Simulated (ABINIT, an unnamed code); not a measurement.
**Converging GW for Cu2O (Cuprite) in ABINIT**

Wanted: a converged G0W0 gap of Cu2O (Cuprite), or an estimate of the limit.

Program: ABINIT 10.8.3. Level of theory: LDA and many-body steps on it, plane waves. Results are calculated unless marked as measured.

Report form: the programs' logs are mostly left out.

The database entry behind the starting cell differs from later determinations by our own check (0.1 to 0.3 % short, probably kX units), so it need not match the best structure at ambient conditions.

## Step 1: Set-up

The structure is cubic, space group Pn-3m (No. 224). The conventional cell has a = 4.260 Å, b = 4.260 Å, c = 4.260 Å, α = 90.00°, β = 90.00°, γ = 90.00°. Cu has 2 O at 1.84 Å nearest. O has 4 Cu at 1.84 Å nearest. Farther neighbours and most contacts between anions are not listed.

The cell and positions come from the Crystallography Open Database and are kept as given unless a step says otherwise.

## Step 2: Empty states on the mesh, 4×4×4 mesh, 276 bands

This step: ABINIT 10.8.3; DFT, LDA, plane waves, norm-conserving pseudopotentials.

The sums over transitions need many empty states on a uniform mesh; this step solves for them.

The input, run.abi:

```
acell 3*1.0 Angstrom
rprim 
  4.260000000000 0.000000000000 0.000000000000
  0.000000000000 4.260000000000 0.000000000000
  0.000000000000 0.000000000000 4.260000000000
ntypat 2
znucl 29 8
natom 6
typat 1 1 1 1 2 2
xred 
  0.250000000000 0.250000000000 0.250000000000
  0.250000000000 0.750000000000 0.750000000000
  0.750000000000 0.750000000000 0.250000000000
  0.750000000000 0.250000000000 0.750000000000
  0.000000000000 0.000000000000 0.000000000000
  0.500000000000 0.500000000000 0.500000000000
pp_dirpath "pseudos"
pseudos "Cu.upf, O.upf"
ecut 38
ngkpt 4 4 4
nshiftk 1
shiftk 0 0 0
kptopt 1
chksymbreak 0
iscf -2
irdden 1
istwfk *1
nband 276
nbdbuf 24
tolwfr 1e-09
nstep 60
prtvol 0
indata_prefix "in"
outdata_prefix "out"
tmpdata_prefix "tmp"
```

The run is started by

```
> OMP_NUM_THREADS=1 mpirun -n 4 abinit run.abi > log
```

Wall time 3.2 min (4 MPI ranks of Arm Neoverse V2, shared host); peak memory 0.61 GiB.

Numbers from this step:

| Item | Value |
| --- | --- |
| gap | 0.5080 eV |
| k of the valence top | 0, 0, 0 |
| k of the conduction bottom | 0, 0, 0 |
| least direct gap | 0.5080 eV |
| k points computed | 10 |
| lowest point of the top converged band, above the valence top | 102.2843 eV |

On this mesh the gap is 0.508 eV.

The density comes from a self-consistent run that is not shown.

## Step 3: Screening, 4×4×4 mesh, 70 bands, screening to 59.9 eV

The RPA dielectric matrix is built and inverted for each q.

This step: RPA screening on LDA, plane waves, norm-conserving pseudopotentials.

run.abi, as its differences from that of step 2:

```diff
@@ -24,10 +24,11 @@
 chksymbreak 0
-iscf -2
-irdden 1
 istwfk *1
-nband 276
-nbdbuf 24
-tolwfr 1e-09
-nstep 60
-prtvol 0
+occopt 1
+irdwfk 1
+optdriver 3
+nband 70
+ecuteps 2.2
+inclvkb 2
+awtr 1
+symchi 1
 indata_prefix "in"
```

It took 39 s on 4 MPI ranks; peak memory 1.4 GiB; 2.6 min of CPU time.

Numbers from this step:

| Item | Value |
| --- | --- |
| ε∞ with local fields, on this mesh, along the program's q direction | 11.35 |
| the same without local fields | 11.86 |
| plasma frequency | 39.62 eV |
| plane waves in the screening matrix | 81 |

Local fields lower ε∞ by 4 %.

## Step 4: 70 bands, 59.9 eV

The self-energy is evaluated for the states that the input lists, and the levels follow from it, in one-shot runs by the linearised quasiparticle equation.

This step: G0W0 on LDA, plane waves, norm-conserving pseudopotentials.

run.abi, as its differences from that of step 3:

```diff
@@ -27,8 +27,15 @@
 irdwfk 1
-optdriver 3
+optdriver 4
 nband 70
+gwcalctyp 0
+ecutsigx 38
+symsigma 1
+nkptgw 1
+kptgw 
+  0.0000000000 0.0000000000 0.0000000000
+bdgw 
+  42 47
 ecuteps 2.2
-inclvkb 2
-awtr 1
-symchi 1
+irdscr 1
+ppmodel 1
 indata_prefix "in"
```

It took 3.9 s on 4 MPI ranks; peak memory 1.4 GiB; 15 s of CPU time.

Numbers from this step:

```
G0W0 gap on the points computed              : 1.390 eV
starting gap on the mesh                     : 0.5080 eV
k of the valence top                         : 0, 0, 0
k of the conduction bottom                   : 0, 0, 0
Z at the valence top                         : 0.722
Z at the conduction bottom                   : 0.735
least direct G0W0 gap on the computed points : 1.390 eV
```

The gap on the mesh goes from 0.51 eV to 1.39 eV, a correction of +0.88 eV.

## Step 5: Screening, 4×4×4 mesh, 128 bands, screening to 114.3 eV

This step: RPA screening on LDA, plane waves, norm-conserving pseudopotentials.

run.abi, as its differences from that of step 4:

```diff
@@ -27,15 +27,8 @@
 irdwfk 1
-optdriver 4
-nband 70
-gwcalctyp 0
-ecutsigx 38
-symsigma 1
-nkptgw 1
-kptgw 
-  0.0000000000 0.0000000000 0.0000000000
-bdgw 
-  42 47
-ecuteps 2.2
-irdscr 1
-ppmodel 1
+optdriver 3
+nband 128
+ecuteps 4.2
+inclvkb 2
+awtr 1
+symchi 1
 indata_prefix "in"
```

Run time: 2.1 min. Hardware: 4 MPI ranks; peak memory 1.8 GiB; 8.5 min of CPU time.

Numbers from this step:

```
ε∞ with local fields, on this mesh, along the program's q direction : 11.43
the same without local fields                                       : 12.05
plasma frequency                                                    : 39.62 eV
plane waves in the screening matrix                                 : 203
```

## Step 6: 128 bands, 114.3 eV

This step: G0W0 on LDA, plane waves, norm-conserving pseudopotentials.

run.abi, as its differences from that of step 5:

```diff
@@ -27,8 +27,15 @@
 irdwfk 1
-optdriver 3
+optdriver 4
 nband 128
+gwcalctyp 0
+ecutsigx 38
+symsigma 1
+nkptgw 1
+kptgw 
+  0.0000000000 0.0000000000 0.0000000000
+bdgw 
+  42 47
 ecuteps 4.2
-inclvkb 2
-awtr 1
-symchi 1
+irdscr 1
+ppmodel 1
 indata_prefix "in"
```

The job ended after 6.8 s (4 MPI ranks; peak memory 1.6 GiB).

Numbers from this step:

| Item | Value |
| --- | --- |
| G0W0 gap on the points computed | 1.342 eV |
| starting gap on the mesh | 0.5080 eV |
| k of the valence top | 0, 0, 0 |
| k of the conduction bottom | 0, 0, 0 |
| Z at the valence top | 0.747 |
| Z at the conduction bottom | 0.756 |
| least direct G0W0 gap on the computed points | 1.342 eV |

Against G0W0 in ABINIT (4×4×4 mesh, 70 bands, screening to 59.9 eV, Godby-Needs plasmon pole), the gap moves by −0.048 eV.

## Step 7: Screening, 4×4×4 mesh, 252 bands, screening to 174.2 eV

This step: RPA screening on LDA, plane waves, norm-conserving pseudopotentials.

run.abi, as its differences from that of step 6:

```diff
@@ -27,15 +27,8 @@
 irdwfk 1
-optdriver 4
-nband 128
-gwcalctyp 0
-ecutsigx 38
-symsigma 1
-nkptgw 1
-kptgw 
-  0.0000000000 0.0000000000 0.0000000000
-bdgw 
-  42 47
-ecuteps 4.2
-irdscr 1
-ppmodel 1
+optdriver 3
+nband 252
+ecuteps 6.4
+inclvkb 2
+awtr 1
+symchi 1
 indata_prefix "in"
```

Elapsed: 8 min, on 4 MPI ranks; peak memory 2.8 GiB; 32 min of CPU time.

Numbers from this step:

```yaml
eps_infinity_with_local_fields_on_this_mesh_along_the_program_s_q_direction: 11.39
the_same_without_local_fields: 12.10
plasma_frequency: 39.62 eV
plane_waves_in_the_screening_matrix: 437
```

## Step 8: 252 bands, 174.2 eV

This step: G0W0 on LDA, plane waves, norm-conserving pseudopotentials.

run.abi, as its differences from that of step 7:

```diff
@@ -27,8 +27,15 @@
 irdwfk 1
-optdriver 3
+optdriver 4
 nband 252
+gwcalctyp 0
+ecutsigx 38
+symsigma 1
+nkptgw 1
+kptgw 
+  0.0000000000 0.0000000000 0.0000000000
+bdgw 
+  42 47
 ecuteps 6.4
-inclvkb 2
-awtr 1
-symchi 1
+irdscr 1
+ppmodel 1
 indata_prefix "in"
```

Run time: 31 s. Hardware: 4 MPI ranks; peak memory 2.4 GiB; 2 min of CPU time.

Numbers from this step:

| Item | Value |
| --- | --- |
| G0W0 gap on the points computed | 1.378 eV |
| starting gap on the mesh | 0.5080 eV |
| k of the valence top | 0, 0, 0 |
| k of the conduction bottom | 0, 0, 0 |
| least direct G0W0 gap on the computed points | 1.378 eV |

Against G0W0 in ABINIT (4×4×4 mesh, 128 bands, screening to 114.3 eV, Godby-Needs plasmon pole), the gap moves by +0.036 eV.

## Step 9: Side by side

Times are wall times on 4 MPI ranks of Arm Neoverse V2, shared host, good to a factor of about two. A run's time includes the screening step that it read.

```
                run   mesh  bands  screening cutoff (eV)  DFT gap (eV)  gap on the mesh (eV)  direct (eV)  ε∞ used     time
  70 bands, 59.9 eV  4×4×4     70                   59.9         0.508                 1.390        1.390    11.35     43 s
128 bands, 114.3 eV  4×4×4    128                  114.3         0.508                 1.342        1.342    11.43  2.2 min
252 bands, 174.2 eV  4×4×4    252                  174.2         0.508                 1.378        1.378    11.39  8.6 min
```

## Step 10: Summary of results

| Property | Result |
| --- | --- |
| 70 bands, 59.9 eV | 1.390 eV |
| 128 bands, 114.3 eV | 1.342 eV |
| 252 bands, 174.2 eV | 1.378 eV |
| known limits | not at the basis limit; d shell near the gap, gap tends to lie low; coarse k mesh |

**Reading.** From the first rung to the last the gap moves by −0.01 eV for 12 times the time. The gap turns back along the series, so no limit is drawn from it. In the G0W0 runs levels were corrected at 1 k point alone, so a gap called «on the mesh» is the least over those, and an edge elsewhere would be missed. The 4×4×4 mesh is coarse for this cell, which bears on the long-range parts of exchange and screening. A d shell, filled or nearly so, lies near the gap. One-shot GW converges very slowly in bands there, not always from below, and on a semilocal start the gap tends to come out low; starts rich in exact exchange can overshoot instead.

[Paths, hosts, dates, memory and timing lines, banners, echoed tables and standing remarks are left out of the program output.]

[Logs are printed without paths, hosts, clocks, repeated set-up lines and the standing remarks that a program may print on its own settings, such as how far it seeks lower states.]

[Runs of the session that timed out or met a known fault of the program may be left out.]

[Hosts, paths, dates, database ids (printed as entryN), source tags and the programs' standing remarks are cut or masked in the printed files.]

[G0W0 gaps are taken among the corrected bands and points alone; a level outside them can change the order at an edge.]

[Where the unnamed code stands beside ABINIT at settings called matched, ABINIT's density can come from a denser mesh and the files from another edition; pairs whose starting gaps differed by over 0.03 eV were left out, so agreement reads better than it is.]
